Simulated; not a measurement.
**Band gap of SiO2 (Quartz) from density functionals to GW**

Aim: the gap of SiO2 (Quartz) at several levels of theory on one structure, with the time that each takes.

Program: an electronic-structure code. Level of theory: density functionals, hybrids and G0W0, plane waves, PAW. Results are calculated unless marked as measured.

This is a report of a sequence of runs, with most program output left out.

In doubt: masses and optical values from hybrid runs of this build are listed as unsure (steps 9, 10), which bears on the screening that GW takes from such a start.

**1. The starting structure**

It takes space group P3_121 (No. 152, trigonal). Conventional cell: a = 4.916 Å, b = 4.916 Å, c = 5.409 Å, α = 90.00°, β = 90.00°, γ = 120.00°. Si has 4 O at 1.61 Å nearest. Nearest to O lie 2 Si at 1.61 Å. Farther neighbours and most contacts between anions are not listed.

The cell and positions come from the Crystallography Open Database and are kept as given unless a step says otherwise. The default PAW set here is soft_2. Its files were made with PBE.

**2. LDA on the 6×6×4 mesh**

This step: DFT, LDA, plane waves, PAW.

File input.yaml:

```yaml
crystal:
  lattice:
    - [4.9158, 0.0, 0.0]
    - [-2.4579, 4.2572076799, 0.0]
    - [0.0, 0.0, 5.4091]
  atoms:
    - { symbol: Si, position: [0.5303, 0.0, 0.3333333333] }
    - { symbol: Si, position: [0.0, 0.5303, 0.6666666667] }
    - { symbol: Si, position: [0.4697, 0.4697, 0.0] }
    - { symbol: O, position: [0.1462, 0.4142, 0.881] }
    - { symbol: O, position: [0.5858, 0.732, 0.2143333333] }
    - { symbol: O, position: [0.268, 0.8538, 0.5476666667] }
    - { symbol: O, position: [0.4142, 0.1462, 0.119] }
    - { symbol: O, position: [0.732, 0.5858, 0.7856666667] }
    - { symbol: O, position: [0.8538, 0.268, 0.4523333333] }
kpoints:
  mp_grid: { grid: [6, 6, 4] }
  band_path:
    path:
      - [0.0, 0.0, 0.0]
      - [0.5, 0.0, 0.0]
      - [0.33333333, 0.33333333, 0.0]
      - [0.0, 0.0, 0.5]
      - [0.5, 0.0, 0.5]
      - [0.33333333, 0.33333333, 0.5]
      - [0.0, 0.0, 0.05]
    npoints: 1
hamiltonian:
  xc: lda
scf:
  occupations: { method: fixed }
  n_extra_bands: 7
output:
  eigenvalues: true
  forces: true
  stress: true
  write_density: true
  write_potential: true
  elf: true
  volumetric_format: npy
```

Started as:

```console
$ dft run input.yaml --threads 3 --pin off --max-ram 92160MiB --backend cuda --events-out ev --progress --plain --runs-dir out --devices 1 --max-vram 13GiB
```

Run time: 4.7 s. Hardware: 1 × NVIDIA H100 80GB HBM3 (shared by 6 runs) with 3 threads of AMD EPYC 7R13 (Zen 3), shared host; peak memory 0.94 GiB; 3.8 s of CPU time.

This step gave:

* pressure: -0.4453 GPa
* gap: 5.749 eV
* valence top at: K
* conduction bottom at: k = Γ
* least direct gap: 6.051 eV

Over mesh and listed points the gap is 5.749 eV, from k = (0.333, 0.333, 0.000) to k = Γ. The least direct gap found is 6.051 eV, at k = (0.000, 0.000, 0.050).

**3. PBE on the 6×6×4 mesh**

Levels along a band path and on the mesh show where this functional puts the band edges.

This step: DFT, PBE, plane waves, PAW.

input.yaml, the sections that differ from step 2:

```yaml
kpoints:
  mp_grid: { grid: [6, 6, 4] }
  band_path:
    path:
      - [[0.0, 0.0, 0.0], [0.5, 0.0, 0.0], [0.33333333, 0.33333333, 0.0], [0.0, 0.0, 0.0], [0.0, 0.0, 0.5], [0.5, 0.0, 0.5], [0.33333333, 0.33333333, 0.5], [0.0, 0.0, 0.5]]
      - [[0.5, 0.0, 0.5], [0.5, 0.0, 0.0]]
      - [[0.33333333, 0.33333333, 0.5], [0.33333333, 0.33333333, 0.0]]
    npoints: 10
hamiltonian:
  xc: pbe
scf:
  occupations: { method: fermi_dirac, width: 0.02 }
  n_extra_bands: 7
# crystal, output: as in step 2
```

The job ended after 10 s (1 × NVIDIA H100 80GB HBM3 (shared by 6 runs) with 3 threads; peak memory 0.95 GiB; 13 s of CPU time).

Numbers from this step:

```yaml
pressure: 7.124 GPa
filled_bands: 24
gap: 5.995 eV
valence_top_at: K
conduction_bottom_at: Γ
least_direct_gap: 6.287 eV
```

Over mesh and path the gap is 5.995 eV, from k = (0.333, 0.333, 0.000) to k = Γ. The least direct gap found is 6.287 eV, at k = (0.000, 0.000, 0.050). The pressure in this cell is 7 GPa; the cell is kept. PBE against LDA: 5.995 − 5.749 = +0.246 eV, with the same mesh, files and cutoff, and both edges at the same k points.

**4. r2SCAN on the 6×6×4 mesh**

r2SCAN is a meta-GGA: it depends on the kinetic-energy density as well as on the density and its gradient.

This step: DFT, r2SCAN, plane waves, PAW.

Changes to input.yaml since step 3:

```diff
@@ -19,10 +19,14 @@
     path:
-      - [[0.0, 0.0, 0.0], [0.5, 0.0, 0.0], [0.33333333, 0.33333333, 0.0], [0.0, 0.0, 0.0], [0.0, 0.0, 0.5], [0.5, 0.0, 0.5], [0.33333333, 0.33333333, 0.5], [0.0, 0.0, 0.5]]
-      - [[0.5, 0.0, 0.5], [0.5, 0.0, 0.0]]
-      - [[0.33333333, 0.33333333, 0.5], [0.33333333, 0.33333333, 0.0]]
-    npoints: 10
+      - [0.0, 0.0, 0.0]
+      - [0.5, 0.0, 0.0]
+      - [0.33333333, 0.33333333, 0.0]
+      - [0.0, 0.0, 0.5]
+      - [0.5, 0.0, 0.5]
+      - [0.33333333, 0.33333333, 0.5]
+      - [0.0, 0.0, 0.05]
+    npoints: 1
 hamiltonian:
-  xc: pbe
+  xc: r2scan
 scf:
-  occupations: { method: fermi_dirac, width: 0.02 }
+  occupations: { method: fixed }
   n_extra_bands: 7
@@ -32,5 +36 @@
   stress: true
-  write_density: true
-  write_potential: true
-  elf: true
-  volumetric_format: npy
```

It took 12 s on 1 × NVIDIA H100 80GB HBM3 (shared by 6 runs) with 3 threads; peak memory 1 GiB.

This step gave:

- pressure: 1.639 GPa
- gap: 6.644 eV
- valence top at: K
- conduction bottom at: Γ
- least direct gap: 6.936 eV

Over mesh and listed points the gap is 6.644 eV, from k = (0.333, 0.333, 0.000) to k = Γ. The least direct gap found is 6.936 eV, at k = (0.000, 0.000, 0.050). r2SCAN against PBE: 6.644 − 5.995 = +0.649 eV. The runs also differ in plane-wave cutoff (420 eV and 500 eV), so how much of this comes from the functional alone is not known.

**5. HSE06 on the 6×6×4 mesh**

HSE06 mixes in a quarter of exact exchange at short range.

This step: DFT, HSE06, plane waves, PAW.

Changes to input.yaml since step 4:

```diff
@@ -28,3 +28,3 @@
 hamiltonian:
-  xc: r2scan
+  xc: hse06
 scf:
@@ -34,3 +34,5 @@
   eigenvalues: true
-  forces: true
-  stress: true
+  write_density: true
+  write_potential: true
+  elf: true
+  volumetric_format: npy
```

Wall time 38 s (1 × NVIDIA H100 80GB HBM3 (shared by 6 runs) with 3 threads); peak memory 1.7 GiB; 66 s of CPU time.

This step gave:

```
gap                     : 7.831 eV
valence top at          : K
conduction bottom at    : Γ
least direct gap        : 8.133 eV
exact-exchange fraction : 0.25
```

Over mesh and listed points the gap is 7.831 eV, from k = (0.333, 0.333, 0.000) to k = Γ. The least direct gap found is 8.133 eV, at k = (0.000, 0.000, 0.050). HSE06 against PBE: 7.831 − 5.995 = +1.836 eV, with the same mesh, files and cutoff, and both edges at the same k points.

**6. PBE0 on the 6×6×4 mesh**

PBE0 mixes in a quarter of exact exchange at all distances.

This step: DFT, PBE0, plane waves, PAW.

Changes to input.yaml since step 5:

```diff
@@ -28,3 +28,3 @@
 hamiltonian:
-  xc: hse06
+  xc: pbe0
 scf:
```

Elapsed: 35 s, on 1 × NVIDIA H100 80GB HBM3 (shared by 6 runs) with 3 threads; peak memory 1.6 GiB; 56 s of CPU time.

Numbers from this step:

```yaml
gap: 8.595 eV
valence_top_at: K
conduction_bottom_at: Γ
least_direct_gap: 8.900 eV
exact_exchange_fraction: 0.25
```

Over mesh and listed points the gap is 8.595 eV, from k = (0.333, 0.333, 0.000) to k = Γ. The least direct gap found is 8.900 eV, at k = (0.000, 0.000, 0.050). PBE0 against HSE06: 8.595 − 7.831 = +0.764 eV, with the same mesh, files and cutoff, and both edges at the same k points.

**7. DDH-PBE0 on the 6×6×4 mesh**

The input asks for a share of exact exchange of one over the crystal's ε∞, which the program works out first.

This step: DFT, dielectric-dependent PBE0 (fraction 1/eps_inf of PBE), plane waves, PAW.

Changes to input.yaml since step 6:

```diff
@@ -15,2 +15,3 @@
     - { symbol: O, position: [0.8538, 0.268, 0.4523333333] }
+  host: atoms
 kpoints:
@@ -28,3 +29,6 @@
 hamiltonian:
-  xc: pbe0
+  xc:
+    exchange: pbe
+    correlation: pbe
+    exx: { coeff: inverse_dielectric }
 scf:
@@ -34,5 +38 @@
   eigenvalues: true
-  write_density: true
-  write_potential: true
-  elf: true
-  volumetric_format: npy
```

Elapsed: 59 s, on 1 × NVIDIA H100 80GB HBM3 (shared by 6 runs) with 3 threads; peak memory 1.8 GiB; 1.8 min of CPU time.

Numbers from this step:

```
gap                     : 10.25 eV
valence top at          : K
conduction bottom at    : Γ
least direct gap        : 10.56 eV
exact-exchange fraction : 0.4061
```

Over mesh and listed points the gap is 10.247 eV, from k = (0.333, 0.333, 0.000) to k = Γ. The least direct gap found is 10.558 eV, at k = (0.000, 0.000, 0.050). DDH-PBE0 against PBE0: 10.247 − 8.595 = +1.652 eV, with the same mesh, files and cutoff, and both edges at the same k points.

**8. G0W0@PBE, 6×6×4 mesh, 520 empty bands, screening to 160 eV**

G0W0 replaces the xc potential by a self-energy built once from the orbitals of the start. Levels are corrected in the window of bands that the input names, at points of the mesh.

This step: G0W0 on PBE, plane waves, PAW.

File input.yaml:

```yaml
crystal:
  lattice:
    - [4.9158, 0.0, 0.0]
    - [-2.4579, 4.2572076799, 0.0]
    - [0.0, 0.0, 5.4091]
  atoms:
    - { symbol: Si, position: [0.5303, 0.0, 0.3333333333] }
    - { symbol: Si, position: [0.0, 0.5303, 0.6666666667] }
    - { symbol: Si, position: [0.4697, 0.4697, 0.0] }
    - { symbol: O, position: [0.1462, 0.4142, 0.881] }
    - { symbol: O, position: [0.5858, 0.732, 0.2143333333] }
    - { symbol: O, position: [0.268, 0.8538, 0.5476666667] }
    - { symbol: O, position: [0.4142, 0.1462, 0.119] }
    - { symbol: O, position: [0.732, 0.5858, 0.7856666667] }
    - { symbol: O, position: [0.8538, 0.268, 0.4523333333] }
kpoints:
  mp_grid: { grid: [6, 6, 4] }
hamiltonian:
  xc: pbe
scf:
  occupations: { method: fixed }
gw:
  n_empty_bands: 520
  ecut_chi: 160.0
  qp_bands: [v3, c3]
  qp_kpoints: band_edges
  screening: { model: contour_deformation }
```

Run time: 5.2 min. Hardware: 1 × NVIDIA H100 80GB HBM3 (shared by 6 runs) with 3 threads; peak memory 2.8 GiB; 9.9 min of CPU time.

This step gave:

```yaml
bands_summed: 544
rpa_eps_infinity_on_this_mesh_eigenvalues: 2.334, 2.334, 2.365
plane_waves_in_the_screening_matrix: 527
g0w0_gap_over_the_corrected_points: 8.992 eV
k_of_the_valence_top: 0.3333, 0.3333, 0
k_of_the_conduction_bottom: 0, 0, 0
starting_gap_on_the_mesh: 5.995 eV
z_at_the_valence_top: 0.8065
z_at_the_conduction_bottom: 0.8665
least_direct_g0w0_gap_over_the_corrected_points: 9.362 eV
```

Over 23 of 24 irreducible mesh points the G0W0 gap is 8.992 eV, from k = (0.333, 0.333, 0.000) to k = Γ. The PBE gap of this run on the mesh is 5.995 eV. The two states that bound the G0W0 gap lie that far apart at the start, so the correction of the gap is 8.992 − 5.995 = +2.997 eV.

**9. G0W0@HSE06, 6×6×4 mesh, 241 empty bands, screening to 96 eV**

This step: G0W0 on HSE06, plane waves, PAW.

Changes to input.yaml since step 8:

```diff
@@ -18,3 +18,3 @@
 hamiltonian:
-  xc: pbe
+  xc: hse06
 scf:
@@ -22,4 +22,4 @@
 gw:
-  n_empty_bands: 520
-  ecut_chi: 160.0
+  n_empty_bands: 241
+  ecut_chi: 96
   qp_bands: [v3, c3]
```

It took 2.6 min on 1 × NVIDIA H100 80GB HBM3 (shared by 6 runs) with 3 threads; peak memory 2.3 GiB.

This step gave:

- bands summed: 265
- RPA ε∞ on this mesh (eigenvalues): 2.115, 2.115, 2.138
- plane waves in the screening matrix: 237
- G0W0 gap over the corrected points: 9.532 eV
- k of the valence top: 0.3333, 0.3333, 0
- k of the conduction bottom: 0, 0, 0
- starting gap on the mesh: 7.831 eV
- Z at the valence top: 0.8380
- Z at the conduction bottom: 0.8898
- least direct G0W0 gap over the corrected points: 9.915 eV

Over 23 of 24 irreducible mesh points the G0W0 gap is 9.532 eV, from k = (0.333, 0.333, 0.000) to k = Γ. The HSE06 gap of this run on the mesh is 7.831 eV. The two states that bound the G0W0 gap lie that far apart at the start, so the correction of the gap is 9.532 − 7.831 = +1.701 eV. G0W0@HSE06 against G0W0@PBE with 265 bands (a further run, in the table below): 9.532 − 8.766 = +0.766 eV, with the same mesh, files and cutoffs, and both edges at the same k points.

**10. G0W0@PBE0, 6×6×4 mesh, 241 empty bands, screening to 96 eV**

This step: G0W0 on PBE0, plane waves, PAW.

Changes to input.yaml since step 9:

```diff
@@ -18,3 +18,3 @@
 hamiltonian:
-  xc: hse06
+  xc: pbe0
 scf:
```

It took 86 s on 1 × NVIDIA H100 80GB HBM3 (shared by 6 runs) with 3 threads; peak memory 2.3 GiB; 2 min of CPU time.

This step gave:

```yaml
bands_summed: 265
rpa_eps_infinity_on_this_mesh_eigenvalues: 2.065, 2.065, 2.086
plane_waves_in_the_screening_matrix: 237
g0w0_gap_over_the_corrected_points: 9.737 eV
k_of_the_valence_top: 0.3333, 0.3333, 0
k_of_the_conduction_bottom: 0, 0, 0
starting_gap_on_the_mesh: 8.595 eV
z_at_the_valence_top: 0.8451
z_at_the_conduction_bottom: 0.8949
least_direct_g0w0_gap_over_the_corrected_points: 10.12 eV
```

Over 23 of 24 irreducible mesh points the G0W0 gap is 9.737 eV, from k = (0.333, 0.333, 0.000) to k = Γ. The PBE0 gap of this run on the mesh is 8.595 eV. The two states that bound the G0W0 gap lie that far apart at the start, so the correction of the gap is 9.737 − 8.595 = +1.142 eV. G0W0@PBE0 against G0W0@HSE06 with 265 bands: 9.737 − 9.532 = +0.205 eV, with the same mesh, files and cutoffs, and both edges at the same k points.

**11. The ladder**

Each gap is the least one over the points named; times are wall times on shared hosts, not benchmarks. A G0W0 time includes the run's own self-consistent start. Runs with listed points see these and the mesh alone, so an edge that moves elsewhere is missed. Rows marked * are further runs, not shown as steps, whose inputs differ from the G0W0 step on the same start in the columns given; solver thresholds can differ too.

```tsv
level	mesh	files, cutoff	bands summed, screening	points	gap (eV)	valence top	conduction bottom	least direct gap (eV)	time
LDA	6×6×4	soft_2 PAW, 420 eV	-	mesh and listed points	5.749	(0.333, 0.333, 0.000)	Γ	6.051	4.7 s
PBE	6×6×4	soft_2 PAW, 420 eV	-	mesh and path	5.995	(0.333, 0.333, 0.000)	Γ	6.287	10 s
r2SCAN	6×6×4	soft_2 PAW, 500 eV	-	mesh and listed points	6.644	(0.333, 0.333, 0.000)	Γ	6.936	12 s
HSE06	6×6×4	soft_2 PAW, 420 eV	-	mesh and listed points	7.831	(0.333, 0.333, 0.000)	Γ	8.133	38 s
PBE0	6×6×4	soft_2 PAW, 420 eV	-	mesh and listed points	8.595	(0.333, 0.333, 0.000)	Γ	8.900	35 s
DDH-PBE0	6×6×4	soft_2 PAW, 420 eV	-	mesh and listed points	10.247	(0.333, 0.333, 0.000)	Γ	10.558	59 s
G0W0@PBE*	6×6×4	soft_2 PAW, 420 eV	109, 48 eV	23 of 24 irreducible mesh points	8.728	(0.333, 0.333, 0.000)	Γ	9.113	36 s
G0W0@PBE*	6×6×4	soft_2 PAW, 420 eV	265, 96 eV	23 of 24 irreducible mesh points	8.766	(0.333, 0.333, 0.000)	Γ	9.149	66 s
G0W0@PBE	6×6×4	soft_2 PAW, 420 eV	544, 160 eV	23 of 24 irreducible mesh points	8.992	(0.333, 0.333, 0.000)	Γ	9.362	5.2 min
G0W0@PBE*	3×3×2	soft_2 PAW, 420 eV	265, 96 eV	5 of 6 irreducible mesh points	8.782	(0.333, 0.333, 0.000)	Γ	9.164	9.9 s
G0W0@HSE06	6×6×4	soft_2 PAW, 420 eV	265, 96 eV	23 of 24 irreducible mesh points	9.532	(0.333, 0.333, 0.000)	Γ	9.915	2.6 min
G0W0@PBE0	6×6×4	soft_2 PAW, 420 eV	265, 96 eV	23 of 24 irreducible mesh points	9.737	(0.333, 0.333, 0.000)	Γ	10.122	86 s
```

**12. Summary of results**

| Property | Result |
| --- | --- |
| LDA, over mesh and listed points | 5.749 eV |
| PBE, over mesh and path | 5.995 eV |
| r2SCAN, over mesh and listed points | 6.644 eV |
| HSE06, over mesh and listed points | 7.831 eV |
| PBE0, over mesh and listed points | 8.595 eV |
| DDH-PBE0, over mesh and listed points | 10.247 eV |
| G0W0@PBE (544 bands, 6×6×4), over 23 of 24 irreducible mesh points | 8.992 eV |
| G0W0@HSE06, over 23 of 24 irreducible mesh points | 9.532 eV |
| G0W0@PBE0, over 23 of 24 irreducible mesh points | 9.737 eV |
| known limits | finite bands, screening cutoff and k mesh; no spin-orbit coupling in G0W0 |

The rows run from 5.749 eV (LDA) to 10.247 eV (DDH-PBE0). They differ in mesh, plane-wave cutoff, bands and screening cutoff of G0W0 and the points over which the gap was sought as well as in level, so only pairs that share these are like for like. PBE against LDA: 5.995 − 5.749 = +0.246 eV, with the same mesh, files and cutoff, and both edges at the same k points. HSE06 against PBE: 7.831 − 5.995 = +1.836 eV, with the same mesh, files and cutoff, and both edges at the same k points. PBE0 against HSE06: 8.595 − 7.831 = +0.764 eV, with the same mesh, files and cutoff, and both edges at the same k points. DDH-PBE0 against PBE0: 10.247 − 8.595 = +1.652 eV, with the same mesh, files and cutoff, and both edges at the same k points. G0W0@HSE06 against G0W0@PBE with 265 bands: 9.532 − 8.766 = +0.766 eV, with the same mesh, files and cutoffs, and both edges at the same k points. G0W0@PBE0 against G0W0@HSE06 with 265 bands: 9.737 − 9.532 = +0.205 eV, with the same mesh, files and cutoffs, and both edges at the same k points. The dielectric-dependent hybrid took 0.406 of exact exchange, against 0.25 in PBE0. G0W0@PBE (544 bands, 6×6×4) moves the gap of its own start on the mesh by 8.992 − 5.995 = +2.997 eV, between the same two levels. Both edges that PBE shows over mesh and path lie at k points where levels were corrected. Levels at other points were not corrected, so a lower G0W0 gap elsewhere in the zone is not ruled out. G0W0@HSE06 moves the gap of its own start on the mesh by 9.532 − 7.831 = +1.701 eV, between the same two levels. Both edges that HSE06 shows over mesh and listed points lie at k points where levels were corrected. Levels at other points were not corrected, so a lower G0W0 gap elsewhere in the zone is not ruled out. G0W0@PBE0 moves the gap of its own start on the mesh by 9.737 − 8.595 = +1.142 eV, between the same two levels. Both edges that PBE0 shows over mesh and listed points lie at k points where levels were corrected. Levels at other points were not corrected, so a lower G0W0 gap elsewhere in the zone is not ruled out. For G0W0@PBE: from 109 bands and 48 eV to 544 bands and 160 eV the gap moves by 8.992 − 8.728 = +0.264 eV (rung by rung 8.728, 8.766, 8.992 eV); bands and screening cutoff rise together, so their parts are not told apart. A line in one over the bands through the two highest rungs gives 8.992 + (8.992 − 8.766) × 265 / (544 − 265) = 9.207 eV, and through the pair below 8.766 + (8.766 − 8.728) × 109 / (265 − 109) = 8.793 eV. The two differ by 0.414 eV, not under the 0.030 eV asked, so the law does not hold well over these rungs and the limit is not known. The other G0W0 rows are shown at one basis each (265 bands), so their distance from the limit is not known here. With the 3×3×2 mesh in place of the 6×6×4 mesh and all else as in the G0W0@PBE row with 265 bands, the gap differs by 8.782 − 8.766 = +0.016 eV, and that of the start by 5.995 − 5.995 = +0.000 eV. The G0W0 runs are scalar-relativistic. G0W0@PBE runs of this series with other atomic data on the same mesh, not shown as steps, give 8.778 eV (hard PAW, 930 eV, 265 bands, screening to 96 eV; the table's row with the same empty bands and screening cutoff has 8.766 eV); where bands and cutoffs differ too, the part of the files is not isolated.

[Paths, hosts, dates, memory and timing lines, banners, echoed tables and standing remarks are left out of the program output.]

[Logs are printed without paths, hosts, clocks, repeated set-up lines and the standing remarks that a program may print on its own settings, such as how far it seeks lower states.]

[Runs of the session that timed out or met a known fault of the program may be left out.]

[Cells called generated may have been cut or substituted from an entry of the Crystallography Open Database or the Materials Project.]

[Hosts, paths, dates, database ids (printed as entryN), source tags and the programs' standing remarks are cut or masked in the printed files.]

[Where an RPA ε∞ is given, it is that of the G0W0 mesh and is not shown converged in it. Names of k-points follow the symmetry that the program found, which can be lower than the space group named. Band edges on a path are those of the sampled points; other points can move an edge, and change direct to indirect where valleys lie close.]

[Hybrid gaps are those of their k-mesh and are not shown converged in it.]
